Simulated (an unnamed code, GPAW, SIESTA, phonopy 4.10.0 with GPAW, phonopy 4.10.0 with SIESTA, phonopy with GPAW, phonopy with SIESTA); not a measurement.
## ZrB2 (P6/mmm): zone-centre modes from displaced atoms

Wanted: relaxed cell and Γ modes of ZrB2 (P6/mmm), from more than one program.

Main program and level: GPAW 26.7.0; DFT LDA, scalar-relativistic, plane waves, GPAW PAW setups (first level).

### 1. Set-up

The structure is hexagonal, space group P6/mmm (No. 191). Conventional cell: a = 3.170 Å, b = 3.170 Å, c = 3.533 Å, α = 90.00°, β = 90.00°, γ = 120.00°. Nearest to Zr lie 12 B at 2.54 Å. Nearest to B lie 3 B at 1.83 Å and 6 Zr at 2.54 Å. Farther neighbours are not listed.

### 2. A first look

A cheap run with smearing and empty bands tells whether the crystal has a gap, which sets the smearing width and the k meshes later on.

This step: DFT LDA, scalar-relativistic, plane waves, PAW (unnamed code).

The input, input.yaml:

```yaml
crystal:
  lattice:
    - [3.17, 0.0, 0.0]
    - [-1.585, 2.74530053, 0.0]
    - [0.0, 0.0, 3.533]
  atoms:
    - { symbol: Zr, position: [0.0, 0.0, 0.0] }
    - { symbol: B, position: [0.3333333333, 0.6666666667, 0.5] }
    - { symbol: B, position: [0.6666666667, 0.3333333333, 0.5] }
kpoints:
  mp_grid: { grid: [6, 6, 6] }
hamiltonian:
  xc: lda
scf:
  occupations: { method: gaussian, width: 0.1 }
output:
  forces: true
  stress: true
  eigenvalues: true
```

The run is started by

```
$ dft run input.yaml --threads 4 --pin off --max-ram 9216MiB --backend cpu --events-out ev --progress --plain --runs-dir out
```

Then come: the level's own cell, GPAW LDA; forces on displaced atoms, GPAW LDA (own cell); force constants by phonopy, GPAW LDA (own cell); the level's own cell, SIESTA LDA DZP; displaced cells, SIESTA LDA DZP (own cell); force constants by phonopy, SIESTA LDA DZP (own cell); the two compared: GPAW LDA 600 (own cell) and SIESTA LDA DZP (own cell); all levels side by side. Settings of the main run: cutoff 600 eV, smearing width 0.1 eV, 15×15×12 k-mesh, own relaxed cell on, 1×1×1 supercell, displacement 0.02 Å, n displaced cells 2.

Before running: what should come out for the highest and lowest optical mode, GPAW LDA 600 (own cell); and highest optical zone-centre mode (first level)?

With GPAW LDA the optical modes of ZrB2 at the zone centre run from 469 to 800 cm⁻¹, so it is stable at Γ. Each in its own relaxed cell, SIESTA LDA DZP misses GPAW LDA 600 by 1.2 % of its highest frequency (root mean square). Where modes are paired by rank, a crossing of modes can hide larger changes than these shares show.

- highest and lowest optical mode, GPAW LDA 600 (own cell): 800 and 469 cm⁻¹
- highest and lowest optical mode, SIESTA LDA DZP (own cell): 812 and 468 cm⁻¹
- highest optical zone-centre mode (no LO-TO term) (first level): 800.2 cm⁻¹

No row of the table has an imaginary mode at the zone centre; other wavevectors were not solved. These are harmonic frequencies at zero temperature: anharmonic shifts and linewidths and thermal expansion are left out. In a metal the frequencies hang on the k mesh and the smearing, most of all near Kohn anomalies. The electrons are smeared by 0.1 eV in the forces, which acts like an electron temperature; in a metal or semimetal, modes can move by several per cent with it and with the k mesh.

Wall times in the study that this comes from, which may hold more runs than are used here (LDA, ZrB2, 3 atoms), on shared hosts:

| program | run | k-mesh | cutoff | basis | supercell | hardware | wall time |
| --- | --- | --- | --- | --- | --- | --- | --- |
| unnamed code | SCF | 6×6×6 | 420 eV | – | – | 4 threads of Intel Xeon Platinum 8375C at 2.90GHz (Ice Lake) | 1.8 s |

[Host names and launcher messages were left out of these logs when they were recorded.]

[Logs are printed without paths, hosts, clocks, repeated set-up lines and the standing remarks that a program may print on its own settings, such as how far it seeks lower states.]

[Hosts, paths, dates, database ids (printed as entryN), source tags and the programs' standing remarks are cut or masked in the printed files.]
